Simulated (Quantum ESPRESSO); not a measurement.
# The (001) face of hcp Zr (6-atom slab): surface electronic structure

Wanted: the bands by layer, the work function or ionisation potential, and valence spectra of the (001) face of hcp Zr (6-atom slab).

Method: DFT, PBEsol, plane waves, ultrasoft GBRV pseudopotentials, scalar-relativistic, in Quantum ESPRESSO 7.5.

Most raw output is cut from this account.

## 1. Starting point

It takes space group P6_3/mmc (No. 194, hexagonal). Conventional cell: a = 3.232 Å, b = 3.232 Å, c = 5.147 Å, α = 90.00°, β = 90.00°, γ = 120.00°. Nearest to Zr lie 12 Zr at 3.18 to 3.23 Å.

Coordinates:

```cif
data_structure
_symmetry_space_group_name_H-M 'P 1'
_symmetry_Int_Tables_number 1
_cell_length_a 3.2320
_cell_length_b 3.2320
_cell_length_c 5.1470
_cell_angle_alpha 90.000
_cell_angle_beta 90.000
_cell_angle_gamma 120.000
_cell_volume 46.56
loop_
_atom_site_label
_atom_site_type_symbol
_atom_site_fract_x
_atom_site_fract_y
_atom_site_fract_z
_atom_site_occupancy
Zr1 Zr 0.66667 0.33333 0.75000 1
Zr2 Zr 0.33333 0.66667 0.25000 1
```

## 2. The crystal that the slab is cut from

The crystal itself, as given and without relaxation, is the reference for what the surface changes.

The input, scf.in:

```
&control
  calculation = 'scf'
  prefix = 'pes'
  outdir = './tmp'
  pseudo_dir = './pp'
  tprnfor = .true.
  tstress = .true.
/
&system
  ibrav = 0
  nat = 2
  ntyp = 1
  ecutwfc = 40.0
  ecutrho = 200.0
  occupations = 'smearing'
  nbnd = 16
  smearing = 'fd'
  degauss = 0.00367
/
&electrons
  conv_thr = 1.2e-08
  mixing_beta = 0.5
  electron_maxstep = 120
/
ATOMIC_SPECIES
Zr 91.2240 zr_pbesol_v1.uspp.F.UPF
CELL_PARAMETERS angstrom
 3.232000000 0.000000000 0.000000000
 -1.616000000 2.798994105 0.000000000
 0.000000000 0.000000000 5.147000000
ATOMIC_POSITIONS crystal
Zr 0.666666667 0.333333333 0.750000000
Zr 0.333333333 0.666666667 0.250000000
K_POINTS automatic
12 12 6 0 0 0
```

Run with:

```
$ OMP_NUM_THREADS=1 mpirun -n 4 pw.x -nk 4 -in scf.in > scf.out
```

Elapsed: 23 s, on 4 MPI ranks of AMD EPYC (Zen 3), shared host.

Numbers from this step:

```
free energy  : -2697.4836 eV
Fermi energy : 14.02 eV
pressure     : -3.266 GPa
```

At this lattice the functional leaves a pressure of -3.3 GPa, which narrows the bands against the functional's own equilibrium.

The run ends at a pressure of -3.27 GPa.

## 3. Relaxing the atoms

System of this step: Zr. The cell holds 6 atoms: 6 Zr. Cell: a = 3.232 Å, b = 3.232 Å, c = 25.867 Å, α = 90.0°, β = 90.0°, γ = 120.0°. It derives from Zr. How the cell was made: stoichiometric; both faces alike. Regions: L1, 1 atom (1 Zr); L2, 1 atom (1 Zr); L3, 1 atom (1 Zr); mid, 1 atom (1 Zr); rest, 2 atoms (2 Zr). Vacuum lies along c.

Levels and vacuum steps follow bond lengths, so the atoms are relaxed first. 2 atoms are held to stand for the bulk.

The input, relax.in:

```
&control
  calculation = 'relax'
  prefix = 'pes'
  outdir = './tmp'
  pseudo_dir = './pp'
  tprnfor = .true.
  nstep = 45
  forc_conv_thr = 0.00117
/
&system
  ibrav = 0
  nat = 6
  ntyp = 1
  ecutwfc = 40.0
  ecutrho = 200.0
  occupations = 'smearing'
  nbnd = 44
  smearing = 'fd'
  degauss = 0.00367
/
&electrons
  conv_thr = 3.6e-08
  mixing_beta = 0.3
  electron_maxstep = 120
  mixing_mode = 'local-TF'
/
&ions
/
ATOMIC_SPECIES
Zr 91.2240 zr_pbesol_v1.uspp.F.UPF
CELL_PARAMETERS angstrom
 3.232000000 0.000000000 0.000000000
 -1.616000000 2.798994105 0.000000000
 0.000000000 0.000000000 25.867500000
ATOMIC_POSITIONS crystal
Zr 0.333333333 0.666666667 0.748719436
Zr 0.666666667 0.333333333 0.649231661
Zr 0.333333333 0.666666667 0.549743887 0 0 0
Zr 0.666666667 0.333333333 0.450256113 0 0 0
Zr 0.333333333 0.666666667 0.350768339
Zr 0.666666667 0.333333333 0.251280564
K_POINTS automatic
12 12 1 0 0 0
```

Run with:

```
$ OMP_NUM_THREADS=1 mpirun -n 4 pw.x -nk 4 -in relax.in > relax.out
```

Elapsed: 27 min, on 4 MPI ranks.

Relaxation path:

```csv
step,energy less that of the first step (eV),largest force (eV/Å)
1,0.0000,0.7011
2,-0.0327,0.6456
3,-0.0641,0.5791
4,-0.1015,0.4546
5,-0.1333,0.2210
6,-0.1380,0.1641
7,-0.1392,0.1471
8,-0.1406,0.1339
9,-0.1428,0.1213
10,-0.1459,0.1064
11,-0.1497,0.0870
12,-0.1541,0.0595
13,-0.1577,0.1127
14,-0.1581,0.1407
```

The atoms that moved most (Å):

```csv
atom,dx,dy,dz,length
Zr1,0.000,0.000,-0.202,0.202
Zr6,0.000,0.000,0.202,0.202
Zr5,0.000,0.000,0.005,0.005
Zr2,0.000,0.000,-0.005,0.005
```

This step gave:

| Item | Value |
| --- | --- |
| free energy | -8090.5094 eV |
| Fermi energy | 6.748 eV |

The relaxation ends 26 meV an atom lower, with a reported largest force of 0.14 eV/Å.

## 4. Self-consistent run

The self-consistent run comes first.

The input, scf.in:

```
&control
  calculation = 'scf'
  prefix = 'pes'
  outdir = './tmp'
  pseudo_dir = './pp'
  tprnfor = .true.
/
&system
  ibrav = 0
  nat = 6
  ntyp = 1
  ecutwfc = 40.0
  ecutrho = 200.0
  occupations = 'smearing'
  nbnd = 45
  smearing = 'fd'
  degauss = 0.00367
/
&electrons
  conv_thr = 3.6e-08
  mixing_beta = 0.3
  electron_maxstep = 120
  mixing_mode = 'local-TF'
/
ATOMIC_SPECIES
Zr 91.2240 zr_pbesol_v1.uspp.F.UPF
CELL_PARAMETERS angstrom
 3.232000070 0.000000000 0.000000000
 -1.616000040 2.798992860 0.000000000
 0.000000000 0.000000000 25.867500030
ATOMIC_POSITIONS crystal
Zr 0.333333330 0.666666670 0.740909470
Zr 0.666666670 0.333333330 0.649019880
Zr 0.333333330 0.666666670 0.549743890
Zr 0.666666670 0.333333330 0.450256110
Zr 0.333333330 0.666666670 0.350980120
Zr 0.666666670 0.333333330 0.259090530
K_POINTS automatic
12 12 1 0 0 0
```

Run with:

```
$ OMP_NUM_THREADS=1 mpirun -n 4 pw.x -nk 4 -in scf.in > scf.out
```

Elapsed: 2.7 min, on 4 MPI ranks.

## 5. Planar potential and vacuum level

pp.x writes the bare plus Hartree potential and average.x takes its planar mean, whose flat part in the vacuum is the vacuum level.

The input, pp.in:

```
&inputpp
  prefix = 'pes'
  outdir = './tmp'
  filplot = 'v.dat'
  plot_num = 11
/
```

The input, average.in:

```
1
v.dat
1.0
400
3
3.779
```

Run with:

```
$ OMP_NUM_THREADS=1 pp.x -in pp.in > pp.out
$ OMP_NUM_THREADS=1 average.x < average.in > average.out
```

The job ended after 5.5 s (1 MPI rank).

Numbers from this step:

- work function, upper face: 4.254 eV
- work function, lower face: 4.254 eV

The planar mean, electrostatic potential oscillates, so the rows of the table below give means over windows of 2.52 Å about each position, cut where the curve ends. Its maxima inside the range that stand out by 2 % of the span (Å: eV): 7.9: -1.21, 10.3: -0.243, 12.9: -0.287, 15.5: -0.243, 18.0: -1.21. Its minima: 6.7: -26.5, 9.1: -26.3, 11.6: -26.4, 14.2: -26.4, 16.8: -26.3, 19.1: -26.5.

From the Fermi level. The planar mean, electrostatic potential by z; means over each step:

```
z (Å)  planar mean, electrostatic potential (eV)
 1.26                                       4.25
 3.78                                       3.96
 6.30                                      -10.8
 8.82                                      -11.3
11.34                                      -11.1
13.86                                      -11.1
16.38                                      -11.1
18.90                                      -11.5
21.42                                       3.07
23.94                                       4.25
```

## 6. Bands by layer

The bands are solved at chosen points on the fixed potential, and their plane-wave coefficients give each state's share by layer.

bands.in, as its differences from scf.in of step 4:

```diff
@@ -1,3 +1,3 @@
 &control
-  calculation = 'scf'
+  calculation = 'bands'
   prefix = 'pes'
@@ -5,3 +5,3 @@
   pseudo_dir = './pp'
-  tprnfor = .true.
+  verbosity = 'high'
 /
@@ -23,2 +23,3 @@
   mixing_mode = 'local-TF'
+  diago_full_acc = .true.
 /
@@ -37,3 +38,12 @@
 Zr 0.666666670 0.333333330 0.259090530
-K_POINTS automatic
-12 12 1 0 0 0
+K_POINTS crystal
+48
+ 0.33333333 0.33333333 0.00000000 1
+ 0.31666667 0.31666667 0.00000000 1
+ 0.30000000 0.30000000 0.00000000 1
+ 0.28333333 0.28333333 0.00000000 1
+ 0.26666667 0.26666667 0.00000000 1
+ 0.25000000 0.25000000 0.00000000 1
+ ! [... 40 more points ...]
+ 0.36666667 0.26666667 0.00000000 1
+ 0.35000000 0.30000000 0.00000000 1
```

Run with:

```
$ OMP_NUM_THREADS=1 mpirun -n 4 pw.x -nk 4 -in bands.in > bands.out
```

Wall time 1.7 min (4 MPI ranks).

A(k,E), total over k along the path and E. Zero: Fermi level.

Ten even steps from '0' (0.0 eV⁻¹) to '9' (18.4 eV⁻¹), each cell a mean:
```
000133223675457755555311112100
012211222347984222222222322220
754333212342123321112211123357
123100123322222233210000001222
111233232200000122211111112211
333334331000000012232222221233
542223200000000000112111111345
234211120000000000110011112322
111321112000000012122211133311
000011101100000211012333332000
000001110112222101112222100000
000000101001111010110000000000
000000010110000101100000000000
000000001001110011000000000000
000000000010001000000000000000
000000000010100000000000000000
000000000001110000000000000000
000000000000000000000000000000
000000000000000000000000000000
000000000000000000000000000000
000000000000000000000000000000
000000000000000000000000000000
```
Columns: k along the path (Å⁻¹) from 0 to 3.07; rows upwards: E (eV) from -7.7 to 1.19.

A(k,E), top over k along the path and E. Zero: Fermi level.

Values in eV⁻¹, 12 rows by 16 columns, each cell a mean:
```
0.3 1.1 1.7 1.4 2.1 4.0 4.8 4.4 3.3 2.6 2.6 1.9 1.4 1.5 1.5 0.4
3.4 2.1 1.2 1.0 1.5 2.0 1.5 1.7 1.8 1.4 1.3 1.0 0.6 1.2 2.0 3.5
1.3 1.8 2.0 2.0 1.8 0.8 0.3 0.5 1.3 1.7 1.0 0.7 0.8 0.9 1.3 1.3
2.3 1.7 1.9 1.7 0.2 0.0 0.0 0.0 0.1 0.5 1.2 1.3 1.2 1.1 1.5 2.3
1.0 1.8 1.4 0.8 0.8 0.1 0.0 0.0 0.4 1.1 1.3 1.1 0.9 1.5 1.8 1.0
0.0 0.1 0.5 0.8 0.6 1.0 0.8 0.9 0.9 0.6 1.1 1.5 1.7 1.1 0.2 0.0
0.0 0.0 0.0 0.4 0.6 0.5 0.5 0.6 0.5 0.7 0.3 0.1 0.1 0.0 0.0 0.0
0.0 0.0 0.0 0.1 0.5 0.6 0.5 0.5 0.7 0.3 0.0 0.0 0.0 0.0 0.0 0.0
0.0 0.0 0.0 0.0 0.1 0.5 0.7 0.7 0.2 0.0 0.0 0.0 0.0 0.0 0.0 0.0
0.0 0.0 0.0 0.0 0.0 0.0 0.1 0.0 0.0 0.0 0.0 0.0 0.0 0.0 0.0 0.0
0.0 0.0 0.0 0.0 0.0 0.0 0.0 0.0 0.0 0.0 0.0 0.0 0.0 0.0 0.0 0.0
0.0 0.0 0.0 0.0 0.0 0.0 0.0 0.0 0.0 0.0 0.0 0.0 0.0 0.0 0.0 0.0
```
Columns: k along the path (Å⁻¹) from 0 to 3.07; rows upwards: E (eV) from -7.7 to 1.19.

A(k,E), middle over k along the path and E. Zero: Fermi level.

Values in eV⁻¹, 12 rows by 16 columns, each cell a mean:
```
0.21 0.61 1.47 1.35 1.90 2.69 4.09 3.40 2.18 2.08 2.39 1.70 1.06 1.09 0.87 0.27
2.57 2.05 1.70 1.37 1.58 2.07 1.44 1.71 2.10 1.30 0.74 0.44 0.37 1.13 1.85 2.64
0.48 1.34 1.58 1.77 1.50 0.57 0.14 0.30 1.01 1.63 1.40 1.11 1.16 1.39 1.49 0.52
3.73 1.64 1.45 1.41 0.26 0.04 0.03 0.03 0.07 0.59 0.96 1.12 1.26 1.04 1.61 3.67
1.11 2.24 1.45 0.63 0.85 0.09 0.03 0.04 0.41 0.97 1.17 1.02 0.84 1.33 2.05 1.14
0.05 0.07 0.72 0.67 0.51 0.95 0.79 0.89 0.80 0.52 0.91 1.58 1.80 1.43 0.28 0.05
0.02 0.02 0.05 0.64 0.42 0.47 0.43 0.47 0.45 0.59 0.58 0.07 0.07 0.05 0.02 0.02
0.01 0.01 0.01 0.10 0.69 0.32 0.45 0.39 0.44 0.47 0.02 0.02 0.02 0.02 0.01 0.01
0.01 0.01 0.01 0.01 0.13 0.70 0.62 0.74 0.44 0.02 0.01 0.01 0.01 0.01 0.01 0.01
0.00 0.00 0.00 0.01 0.01 0.04 0.21 0.09 0.02 0.01 0.01 0.01 0.01 0.01 0.00 0.00
0.00 0.00 0.00 0.00 0.01 0.01 0.01 0.01 0.01 0.00 0.00 0.00 0.00 0.00 0.00 0.00
0.00 0.00 0.00 0.00 0.00 0.00 0.01 0.00 0.00 0.00 0.00 0.00 0.00 0.00 0.00 0.00
```
Columns: k along the path (Å⁻¹) from 0 to 3.07; rows upwards: E (eV) from -7.7 to 1.19.

Peaks of A(k,E) at the labelled points: for each region the eleven nearest the zero at most, each over 6 % of that point's highest, and the highest may be left out; weight and spread sum the levels within three half widths or 0.3 eV, so near peaks share levels. Peaks of the spectral function, the first 40 of 81 rows:

```csv
point,weight on,E (eV),A (1/eV),weight near the peak,rms spread of levels (eV)
K,total,-2.04,6.818,2,0.112
K,total,-1.82,7.264,2,0.112
K,total,-1.46,22.49,6,0.101
K,total,-1.4,18.47,7,0.134
K,total,-1.18,10.44,7,0.134
K,total,-0.86,13.11,3,0.125
K,total,0.04,18.6,8,0.106
K,total,0.14,27.79,8,0.106
K,total,0.32,14.59,8,0.106
K,top,-2.04,1.886,0.698,0.109
K,top,-1.82,2.984,0.698,0.109
K,top,-1.46,6.67,1.638,0.109
K,top,-1.18,2.882,1.777,0.129
K,top,-0.86,6.3,1.129,0.087
K,top,0.14,10.7,2.93,0.104
K,top,0.32,5.314,2.93,0.104
K,middle,-2.04,3.046,0.603,0.094
K,middle,-1.82,1.297,0.603,0.094
K,middle,-1.46,9.148,2.724,0.089
K,middle,-1.38,10.2,3.445,0.137
K,middle,-1.12,5.863,2.378,0.128
K,middle,0.04,5.921,2.141,0.113
K,middle,0.14,6.391,2.141,0.113
K,middle,0.32,3.959,2.141,0.113
Γ,total,-4.26,6.477,1,0
Γ,total,-3.58,6.463,1,0
Γ,total,-3.2,7.068,2,0.067
Γ,total,-3.06,7.245,2,0.067
Γ,total,-0.2,7.846,2,0.052
Γ,total,-0.1,7.862,2,0.052
Γ,total,0.4,8.457,6,0.095
Γ,total,0.64,29.95,10,0.12
Γ,total,0.78,26.51,10,0.113
Γ,total,0.96,9.8,7,0.155
Γ,total,1.14,13.8,3,0.076
Γ,top,-4.96,2.782,0.437,0
Γ,top,-4.26,2.188,0.337,0
Γ,top,-3.58,2.268,0.351,0
Γ,top,-3.2,2.936,0.661,0.064
Γ,top,-3.06,1.792,0.661,0.064
```

States with weight above 0.08 nearest the zero at K of the zone, within the window kept, -5.5 to 1.3 eV (levels that the program groups as degenerate share a row):

```csv
E (eV),"weight, total","weight, top","weight, middle"
-1.46,1.00,0.32,0.35
-1.38,2.00,0.36,1.28
-1.19,1.00,0.32,0.35
-1.12,1.00,0.14,0.72
-0.85,2.00,0.99,0.02
0.04,2.00,0.62,0.76
0.12,1.00,0.49,0.02
0.13,1.00,0.49,0.03
0.14,2.00,0.61,0.79
0.33,2.00,0.73,0.55
```

States with weight above 0.08 nearest the zero at Γ of the zone, within the window kept, -5.5 to 1.3 eV (levels that the program groups as degenerate share a row):

```csv
E (eV),"weight, total","weight, top","weight, middle"
-0.21,1.00,0.42,0.16
-0.10,1.00,0.47,0.06
0.39,1.00,0.10,0.80
0.56,1.00,0.34,0.31
0.65,2.00,0.65,0.69
0.65,2.00,0.85,0.31
0.77,2.00,0.68,0.64
0.80,2.00,0.75,0.51
0.97,1.00,0.30,0.40
1.13,2.00,0.69,0.63
```

States with weight above 0.08 nearest the zero at M of the zone, within the window kept, -5.5 to 1.3 eV (levels that the program groups as degenerate share a row):

```
E (eV)  weight, total  weight, top  weight, middle
 -2.42           1.00         0.39            0.21
 -1.75           1.00         0.38            0.24
 -1.39           1.00         0.42            0.16
 -1.13           1.00         0.21            0.58
 -0.93           1.00         0.20            0.60
 -0.69           1.00         0.34            0.31
  0.29           1.00         0.41            0.18
  0.58           1.00         0.27            0.46
  0.64           1.00         0.39            0.21
  0.91           1.00         0.44            0.11
```

## 7. Other settings: self-consistent run

Against step 4, at the same geometry, the k-mesh changes.

This step: DFT, PBEsol, plane waves, ultrasoft GBRV pseudopotentials, scalar-relativistic; changed: K_POINTS = [8, 8, 1] (Quantum ESPRESSO 7.5).

Other settings are tried.

scf.in, as its differences from that of step 4:

```diff
@@ -38,2 +38,2 @@
 K_POINTS automatic
-12 12 1 0 0 0
+8 8 1 0 0 0
```

Run with:

```
$ OMP_NUM_THREADS=1 mpirun -n 4 pw.x -nk 4 -in scf.in > scf.out
```

The job ended after 1.8 min (4 MPI ranks; 5.4 min of CPU time).

Residual by cycle:

cycle, log10 residual and a bar from the least value:
```
        1        1.8 ##############################
        3        0.5 #########################
        4        1.1 ###########################
        6        0.6 #########################
        8        0.6 ##########################
       10       -0.4 ######################
       11       -0.6 #####################
       13       -2.6 #############
       15       -3.6 ##########
       17       -3.6 ##########
       18       -5.6 ###
       20       -6.3
```

The run finished with changed settings (K_POINTS = [8, 8, 1]); it serves as a test.

## 8. Other settings: planar potential

pp.in is that of step 5.

average.in is that of step 5.

Run with:

```
$ OMP_NUM_THREADS=1 pp.x -in pp.in > pp.out
$ OMP_NUM_THREADS=1 average.x < average.in > average.out
```

Run time: 7 s. Hardware: 1 MPI rank.

The run finished with changed settings (K_POINTS = [8, 8, 1]); it serves as a test.

## 9. Summary of results

```json
{
 "work function": "4.25 eV",
 "states held at the top": "0.12 eV at K (49 % on each face); 0.13 eV at K (49 % on each face); -0.85 eV at K (50 % on each face)"
}
```

The Fermi level of the (001) face of hcp Zr (6-atom slab) lies 4.25 eV below the vacuum. 3 levels of weight over 0.3 between −3.0 and 1.3 eV at the labelled points keep to the outer layers (over 36 % in the top region, under 6 % in the middle), as surface states do (in so thin a slab a quantum-well level with a node in the middle can look the same); of these the nearest to the zero is at 0.12 eV (K), an empty state that only inverse or two-photon photoemission would see. Small or evenly spaced maxima in the DOS and spectra can be ripples of the k-mesh or the slab's few quantum-well levels. The slab's own atoms span 12.5 Å, so bulk bands appear as a few quantum-well levels, and states of the two faces can mix.

[Logs are printed without paths, hosts, clocks, repeated set-up lines and the standing remarks that a program may print on its own settings, such as how far it seeks lower states.]

[Hosts, paths, dates, database ids (printed as entryN), source tags and the programs' standing remarks are cut or masked in the printed files.]

[Maps of the electrostatic potential energy from the unnamed code leave out the sawtooth potential of an applied field or a dipole correction, so their vacuum need not be flat; work functions include it.]
